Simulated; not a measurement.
# Collinear magnetic orders of FeI2

Does FeI2 prefer parallel or opposed moments?

Main program and level: unnamed code; PBEsol; plane-wave spin-polarised DFT, collinear, default PAW files, self-consistent single point.

In doubt: warnings of the run leave room for a lower electronic state (step 3), so energies may not be the lowest and differences between runs may mislead.

### 1. The starting structure

Symmetry: P-3m1, No. 164, trigonal system. Conventional cell: a = 4.038 Å, b = 4.038 Å, c = 7.041 Å, α = 90.00°, β = 90.00°, γ = 120.00°. Fe has 6 I at 2.83 Å nearest. Nearest to I lie 3 Fe at 2.83 Å. Farther neighbours and most contacts between anions are not listed.

### 2. Order 1, typed as ferro +

The first start has every moment pointing the same way.

input.yaml

```yaml
crystal:
  lattice:
    - [4.0375650635, 0.0, 0.0]
    - [-2.0187825317, 3.4966339144, 0.0]
    - [0.0, 0.0, 7.04060131]
  atoms:
    - { symbol: Fe, position: [0.0, 0.0, 0.0], spin: 4.0 }
    - { symbol: I, position: [0.33333333, 0.66666667, 0.2271585] }
    - { symbol: I, position: [0.66666667, 0.33333333, 0.7728415] }
magnetization:
  spin_polarized: true
kpoints:
  mp_grid: { grid: [10, 10, 6] }
hamiltonian:
  xc: pbesol
scf:
  occupations: { method: fermi_dirac, width: 0.05 }
checkpoint:
  write: ground.run
  compress: false
  write_wavefunctions: false
  write_every: 100000
```

Launch:

```
> dft run input.yaml --threads 4 --pin off --max-ram 8192MiB --backend cpu --events-out ev --progress --plain --runs-dir out
```

Numbers of over 12 decimals in the logs are rounded to 6 here.

Output:

```text
Engine: dft, x86_64-unknown-linux-gnu
Pseudopotentials: kind: paw
Pseudopotential: Fe, paw, valence charge 16, recommended cutoff 420 eV (normal), Fe.paw
Pseudopotential: I, paw, valence charge 17, recommended cutoff 420 eV (normal), I.paw
Functional definition: PBEsol
  exchange = pbesol_x
  correlation = pbesol_c
Crystal: 3 atoms, lattice volume = 99.398 Å³
Basis set: ecut = 420 eV, 1955 PW (Γ)
Bands: 33, of which v1, the nominal top of the filled ones, is band 25 counted from 1 (24 counted from 0)
Symmetry: 12 space group operations
Space group: P-3m1 (ITA 164), of the structure as read, at distance tolerance 4.6e-5 Å
Magnetic group: BNS 164.85 (UNI 1315), of the structure as read, at distance tolerance 4.6e-5 Å
k-points: 72 of 600
Non-local potential: Fe, projectors of the file, l = 0: 3, l = 1: 2, l = 2: 3, l = 3: 1
Non-local potential: I, projectors of the file, l = 0: 2, l = 1: 2, l = 2: 2, l = 3: 2
PAW form: soft (Blöchl's): semilocal exchange-correlation on the pseudo side does not see the compensation charge
PAW frozen core: Fe, regenerated for the run's functional, and the local potential with it (the file was generated under x = pbe(κ = 0.804, μ = 0.219515), c = pbe(β = 0.066725))
PAW frozen core: I, regenerated for the run's functional, and the local potential with it (the file was generated under x = pbe(κ = 0.804, μ = 0.219515), c = pbe(β = 0.066725))
PAW one-centre angular grid: Fe, 590 points (default); XC on 64 Gauss nodes
PAW one-centre angular grid: I, 590 points (default); XC on 64 Gauss nodes
Initial density: superposition of atomic densities (chi_scale 0.1, normalization cell, long waves kept (reshape's long-wave potential 0.12 eV rms))
Starting moments: Σ|m| = 4 μB on 1 of 3 sites
Initial wavefunctions: pseudopotential atomic-orbital guess
Functional: x = pbesol(κ = 0.804, μ = 0.123457), c = pbesol(β = 0.046)
SCF iter   1: F=—  HF=-19313.630290 eV  |F-HF|=—  |Δ(HF+E_count)|=         —  Δρ=7.41e-2 (↑1.72e-2 ↓7.41e-2)  dr2=1.30e1  dr2_m=9.06e-1  M=3.208 μB ∫|m|=3.211 μB  β_m=0.30  ethr=3.10e-3  ⟨swp⟩=7.9  Hψ=21907  notcnv=0  defer=3
Mixer restart at iter 1: flushing history
preconditioner: auto → Kerker (q_TF=auto, 2.433 Å⁻¹)  [metal: Δε(μ)=0.000 eV  Ē_g=8.949 eV  σ=0.050 eV  W_gap=0.00  n_scr=22 (ndim 8)  ℏωp=17.5 eV  f_vac=0.145  D(μ)=8.56/eV (n_scr^D=98)]
spin=Collinear: Kerker preconditioning applied to the charge; magnetization (m = ρ↑ − ρ↓) channel mixes plain (no charge-response kernel on spin).
SCF iter   2: F=—  HF=-19313.876250 eV  |F-HF|=—  |Δ(HF+E_count)|=   2.46e-1  Δρ=2.09e-2 (↑1.06e-2 ↓2.09e-2)  dr2=2.68e0  dr2_m=7.07e-2  M=3.828 μB ∫|m|=3.833 μB  β_m=0.35  ethr=3.10e-3  ⟨swp⟩=3.1  Hψ=11129  notcnv=0  defer=198
SCF iter   3: F=—  HF=-19313.714199 eV  |F-HF|=—  |Δ(HF+E_count)|=   1.62e-1  Δρ=1.12e-2 (↑7.18e-3 ↓1.12e-2)  dr2=1.15e0  dr2_m=1.25e-2  M=3.969 μB ∫|m|=3.974 μB  β_m=0.51  ethr=3.10e-3  ⟨swp⟩=2.5  Hψ=6806  notcnv=0  defer=198
SCF iter   4: F=—  HF=-19313.490249 eV  |F-HF|=—  |Δ(HF+E_count)|=   2.24e-1  Δρ=7.04e-3 (↑2.97e-3 ↓7.04e-3)  dr2=1.44e-1  dr2_m=6.36e-3  M=4.000 μB ∫|m|=4.014 μB  β_m=0.74  ethr=2.31e-3  ⟨swp⟩=3.0  Hψ=6889  notcnv=0  defer=198
SCF iter   5: F=—  HF=-19313.518338 eV  |F-HF|=—  |Δ(HF+E_count)|=         —  Δρ=4.61e-3 (↑2.57e-3 ↓4.61e-3)  dr2=3.83e-2  dr2_m=9.47e-3  M=4.000 μB ∫|m|=4.015 μB  β_m=0.74  ethr=2.88e-4  ⟨swp⟩=2.6  Hψ=7692  notcnv=0  defer=189
Mixer restart at iter 5: flushing history
SCF iter   6: F=—  HF=-19313.518523 eV  |F-HF|=—  |Δ(HF+E_count)|=   1.85e-4  Δρ=2.13e-3 (↑2.13e-3 ↓1.36e-3)  dr2=1.75e-2  dr2_m=1.50e-3  M=4.000 μB ∫|m|=4.015 μB  β_m=0.87  ethr=7.66e-5  ⟨swp⟩=2.0  Hψ=6403  notcnv=0  defer=189
SCF iter   7: F=—  HF=-19313.519125 eV  |F-HF|=—  |Δ(HF+E_count)|=   6.01e-4  Δρ=1.61e-3 (↑1.61e-3 ↓1.19e-3)  dr2=1.03e-2  dr2_m=6.44e-5  M=4.000 μB ∫|m|=4.015 μB  β_m=0.73  ethr=3.51e-5  ⟨swp⟩=2.0  Hψ=9150  notcnv=0  defer=189
SCF iter   8: F=—  HF=-19313.517370 eV  |F-HF|=—  |Δ(HF+E_count)|=   1.75e-3  Δρ=9.74e-4 (↑4.91e-4 ↓9.74e-4)  dr2=6.49e-3  dr2_m=8.40e-5  M=4.000 μB ∫|m|=4.015 μB  β_m=0.87  ethr=2.06e-5  ⟨swp⟩=2.0  Hψ=9208  notcnv=0  defer=189
SCF iter   9: F=—  HF=-19313.517573 eV  |F-HF|=—  |Δ(HF+E_count)|=   2.02e-4  Δρ=2.96e-4 (↑2.01e-4 ↓2.96e-4)  dr2=1.22e-3  dr2_m=1.20e-5  M=4.000 μB ∫|m|=4.015 μB  β_m=0.93  ethr=1.30e-5  ⟨swp⟩=2.0  Hψ=6428  notcnv=0  defer=189
SCF iter  10: F=—  HF=-19313.517794 eV  |F-HF|=—  |Δ(HF+E_count)|=   2.21e-4  Δρ=2.27e-4 (↑6.75e-5 ↓2.27e-4)  dr2=1.13e-4  dr2_m=8.82e-6  M=4.000 μB ∫|m|=4.015 μB  β_m=0.97  ethr=2.44e-6  ⟨swp⟩=2.0  Hψ=6031  notcnv=0  defer=189
SCF iter  11: F=—  HF=-19313.517826 eV  |F-HF|=—  |Δ(HF+E_count)|=   3.23e-5  Δρ=4.32e-5 (↑2.83e-5 ↓4.32e-5)  dr2=5.63e-6  dr2_m=1.92e-7  M=4.000 μB ∫|m|=4.015 μB  β_m=0.98  ethr=2.27e-7  ⟨swp⟩=2.0  Hψ=6068  notcnv=0  defer=189
SCF iter  12: F=—  HF=-19313.517832 eV  |F-HF|=—  |Δ(HF+E_count)|=   6.24e-6  Δρ=1.82e-5 (↑1.18e-5 ↓1.82e-5)  dr2=1.06e-6  dr2_m=5.40e-8  M=4.000 μB ∫|m|=4.015 μB  β_m=0.99  ethr=1.13e-8  ⟨swp⟩=2.0  Hψ=7226  notcnv=0  defer=190
SCF iter  13: F=—  HF=-19313.517834 eV  |F-HF|=—  |Δ(HF+E_count)|=   1.71e-6  Δρ=5.29e-6 (↑4.23e-6 ↓5.29e-6)  dr2=1.05e-7  dr2_m=4.21e-9  M=4.000 μB ∫|m|=4.015 μB  β_m=1.00  ethr=2.13e-9  ⟨swp⟩=2.7  Hψ=7773  notcnv=0  defer=190
SCF iter  14: F=-19313.517834 eV  HF=-19313.517834 eV  |F-HF|=2.18e-9  |Δ(HF+E_count)|=   2.33e-7  Δρ=3.09e-6 (↑1.33e-6 ↓3.09e-6)  dr2=2.21e-8  dr2_m=1.09e-9  M=4.000 μB ∫|m|=4.015 μB  ethr=2.00e-10  ⟨swp⟩=1.0  Hψ=11572  notcnv=0
SCF 1 converged in 14 iterations: F = -19313.517834 eV  dr2 = 2.21e-8
  greatest PAW one-centre occupation: 1.004 electrons in one spin orbital (limit 2), on the Fe atom at site 0 (counted from 0), in its partial waves of l = 1
SCF converged after 14 iterations
Magnetization: 4.0000 μB (27.0000 up, 23.0000 down)
Absolute magnetization: 4.0158 μB (∫|ρ↑−ρ↓|, with the PAW one-centre terms)
Spin contamination: 0.0202 ħ² per cell (⟨S²⟩ above its minimum at these occupations)
Per-site moments (μB) at R_I (Å): [(3.436783, 1.166131), (0.160591, 1.166131), (0.160591, 1.166131)]
Free energy (F): -19313.517834 eV
Harris-Foulkes:  -19313.517834 eV  (|F-HF|=2.18e-9)
Internal energy: -19313.490818 eV  (E = F + TS)
E sigma→0 (E₀):  -19313.504326 eV
Entropy (-TS):   -0.027017 eV (-9.006 meV/atom)
Fermi energy:    7.044208 eV
--- Per-component energies (eV) ---
  E_band       = -1147.732695
  E_kinetic    = 718.715614
  E_local      = -8006.804755  (includes V_loc(G=0)·N_el)
  E_nonlocal   = 53.970531
  E_hartree    = 3813.703238
  E_xc         = -366.342723
  E_vxc        = -401.499764  (∫ρ·V_xc dr)
  E_paw        = -10813.515306  (= ΣΔE_a)
  E_vpaw       = -1139.530269  (= ΣTr[D̂ρ^β])
  E_aug_tail   = 0.000956  (compensation charges beyond the density's cutoff)
  E_ewald      = -4714.221859
  E_core_change = 1.003486  (= ΣΔE_core)
  E_smearing   = -0.027017  (= −TS)
  E_closure    = -0.000000  (closes the sum)
  Σ components = -19313.517834   (vs F -19313.517834, Δ=0.00e0)
```

The job ended after 14 s (4 threads of Intel Xeon Platinum 8259CL at 2.50GHz (Skylake/Cascade Lake), shared host; peak memory 0.83 GiB).

In the SCF lines HF is the Harris–Foulkes energy and dr2 the Hartree energy of the density residual, in eV; the loop may stop once dr2 is under the threshold and the program's other checks hold. Hψ counts applications of the Hamiltonian.

Site moment by atom:

```
atom  site moment (μB)
 Fe1              3.44
  I2              0.16
  I3              0.16
```

The run ends ferromagnetic, with moments up to 3.44 μB.

### 3. Run 2 (antiferro q=(0,1/2,0) +−)

Wavevectors q are in fractions of the reciprocal vectors of the first cell as typed.

Now an order with opposed moments, at the same cutoff and smearing.

The cell is doubled to 6 atoms to hold this order.

input.yaml, the sections that differ from step 2:

```yaml
crystal:
  lattice:
    - [4.0375650635, 0.0, 0.0]
    - [-4.0375650634, 6.9932678288, 0.0]
    - [0.0, 0.0, 7.04060131]
  atoms:
    - { symbol: Fe, position: [0.0, 0.0, 0.0], spin: 4.0 }
    - { symbol: Fe, position: [0.0, 0.5, 0.0], spin: -4.0 }
    - { symbol: I, position: [0.33333333, 0.333333335, 0.2271585] }
    - { symbol: I, position: [0.33333333, 0.833333335, 0.2271585] }
    - { symbol: I, position: [0.66666667, 0.166666665, 0.7728415] }
    - { symbol: I, position: [0.66666667, 0.666666665, 0.7728415] }
kpoints:
  mp_grid: { grid: [10, 5, 6] }
# magnetization, hamiltonian, scf, checkpoint: as in step 2
```

Output:

```text
[...]
Crystal: 6 atoms, lattice volume = 198.797 Å³
Basis set: ecut = 420 eV, 3885 PW (Γ)
Bands: 65, of which v1, the nominal top of the filled ones, is band 50 counted from 1 (49 counted from 0)
Symmetry: 4 space group operations
[...]
k-points: 96 of 300
[...]
Starting moments: Σ|m| = 8 μB on 2 of 6 sites
Starting magnetic order: antiferromagnet; a translation exchanges its spin sublattices: spin-degenerate at every k-point
[...]
SCF iter   1: F=—  HF=-38627.304718 eV  |F-HF|=—  |Δ(HF+E_count)|=         —  Δρ=5.52e-2 (↑5.52e-2 ↓5.52e-2)  dr2=2.70e1  dr2_m=1.99e0  M=0.000 μB ∫|m|=5.858 μB  β_m=0.30  ethr=3.10e-3  ⟨swp⟩=7.1  Hψ=25475  notcnv=0  defer=130
[...]
SCF iter  14: F=-38626.985313 eV  HF=-38626.985313 eV  |F-HF|=9.27e-9  |Δ(HF+E_count)|=   2.55e-8  Δρ=3.26e-6 (↑3.26e-6 ↓3.26e-6)  dr2=2.87e-8  dr2_m=8.91e-9  M=0.000 μB ∫|m|=7.308 μB  ethr=6.33e-11  ⟨swp⟩=1.0  Hψ=16165  notcnv=0
SCF 1 converged in 14 iterations: F = -38626.985313 eV  dr2 = 2.87e-8
[...]
WARN: an SCF from ferromagnetic starting moments (-4.00, -4.00, 0.00, 0.00, 0.00, 0.00 Bohr magnetons, atom by atom) was not made, by what the run has read of turns of its moments that order reads lower: the deck asks for what bars it, or types moments that do (magnetization.spin_polarized, in the input reference, names some of the keys), or the run goes by scf.lower_state_search: light, the default, which as a rule tries one only behind a close that has lost an order of both signs, or on which an open d or half-filled 4f shell of a PAW file has lost a moment that was set nearer to Hund's than to what is left; [rest of the remark cut]
SCF converged after 14 iterations
Magnetization: 0.0000 μB (50.0000 up, 50.0000 down)
Absolute magnetization: 7.3069 μB (∫|ρ↑−ρ↓|, with the PAW one-centre terms)
[...]
Per-site moments (μB) at R_I (Å): [(3.375406, 1.166131), (-3.375406, 1.166131), (-0.034105, 1.166131), (0.034105, 1.166131), (0.034105, 1.166131), (-0.034105, 1.166131)]
Free energy (F): -38626.985313 eV
[...]
Internal energy: -38626.912875 eV  (E = F + TS)
E sigma→0 (E₀):  -38626.949094 eV
Entropy (-TS):   -0.072437 eV (-12.073 meV/atom)
Fermi energy:    7.132690 eV
[...]
```

Elapsed: 33 s, on 4 threads; peak memory 1.9 GiB; 2.1 min of CPU time.

Site moment by atom:

```
atom  site moment (μB)
 Fe1              3.38
 Fe2             -3.38
  I3             -0.03
  I4              0.03
  I5              0.03
  I6             -0.03
```

The run ends antiferromagnetic, with moments up to 3.38 μB, 8.39 meV an atom above the first run in free energy.

### 4. Energies of the orders

Lowest of the starts tried; no proof of the ground state. Ranking, by row:

```
             typed order        final state  order kept  energy over the lowest (meV an atom)  energy (meV a magnetic atom)  largest moment (μB)  net moment (μB a cell)  atoms
                 ferro +      ferromagnetic         yes                                     0                             0                3.437                       4      3
antiferro q=(0,1/2,0) +-  antiferromagnetic         yes                                 8.393                         25.18                3.375                       0      6
```

### 5. What came out

| Property | Result |
| --- | --- |
| lowest state found | ferromagnetic (typed ferro +) |
| largest site moment in that state | 3.44 μB |
| net moment a cell in that state | 4 μB |
| next state | antiferromagnetic, 25.2 meV a magnetic atom higher |

What this shows: Of the runs that finished, the ferromagnetic state from the start «ferro +» lies lowest, with moments up to 3.44 μB, 25 meV a magnetic atom below the next, an antiferromagnetic state. The moments on Fe change by no more than 2 % between the orders, so they keep their size. These are free energies at a smearing of 0.05 eV; extrapolated to zero width the step to the next state is 29.8 meV a magnetic atom.

**Limits.** Only free energies at a smearing of 0.05 eV are compared; with states at the Fermi level the differences shift at zero width. Only 2 distinct collinear end states were compared; further patterns, canted and longer-period orders are not in the ranking. The cell is a computed entry of a database, at its computed volume; whether it is the phase that this substance takes at low temperature was not checked, so the results belong to this structure alone. This state has no gap, for one spin at least. Whether the real crystal is a metal was not checked: correlation or a distortion that this level or cell lacks can open a gap in such compounds.

[Logs and program files are shortened in this print: banners, set-up blocks, solver, clock and traceback lines can be left out without a mark of their own.]

[Logs are printed without paths, hosts, clocks, repeated set-up lines and the standing remarks that a program may print on its own settings, such as how far it seeks lower states.]

[Hosts, paths, dates, database ids (printed as entryN), source tags and the programs' standing remarks are cut or masked in the printed files.]

[Where a cell is said to come from a database of computed structures, the database is the Materials Project.]
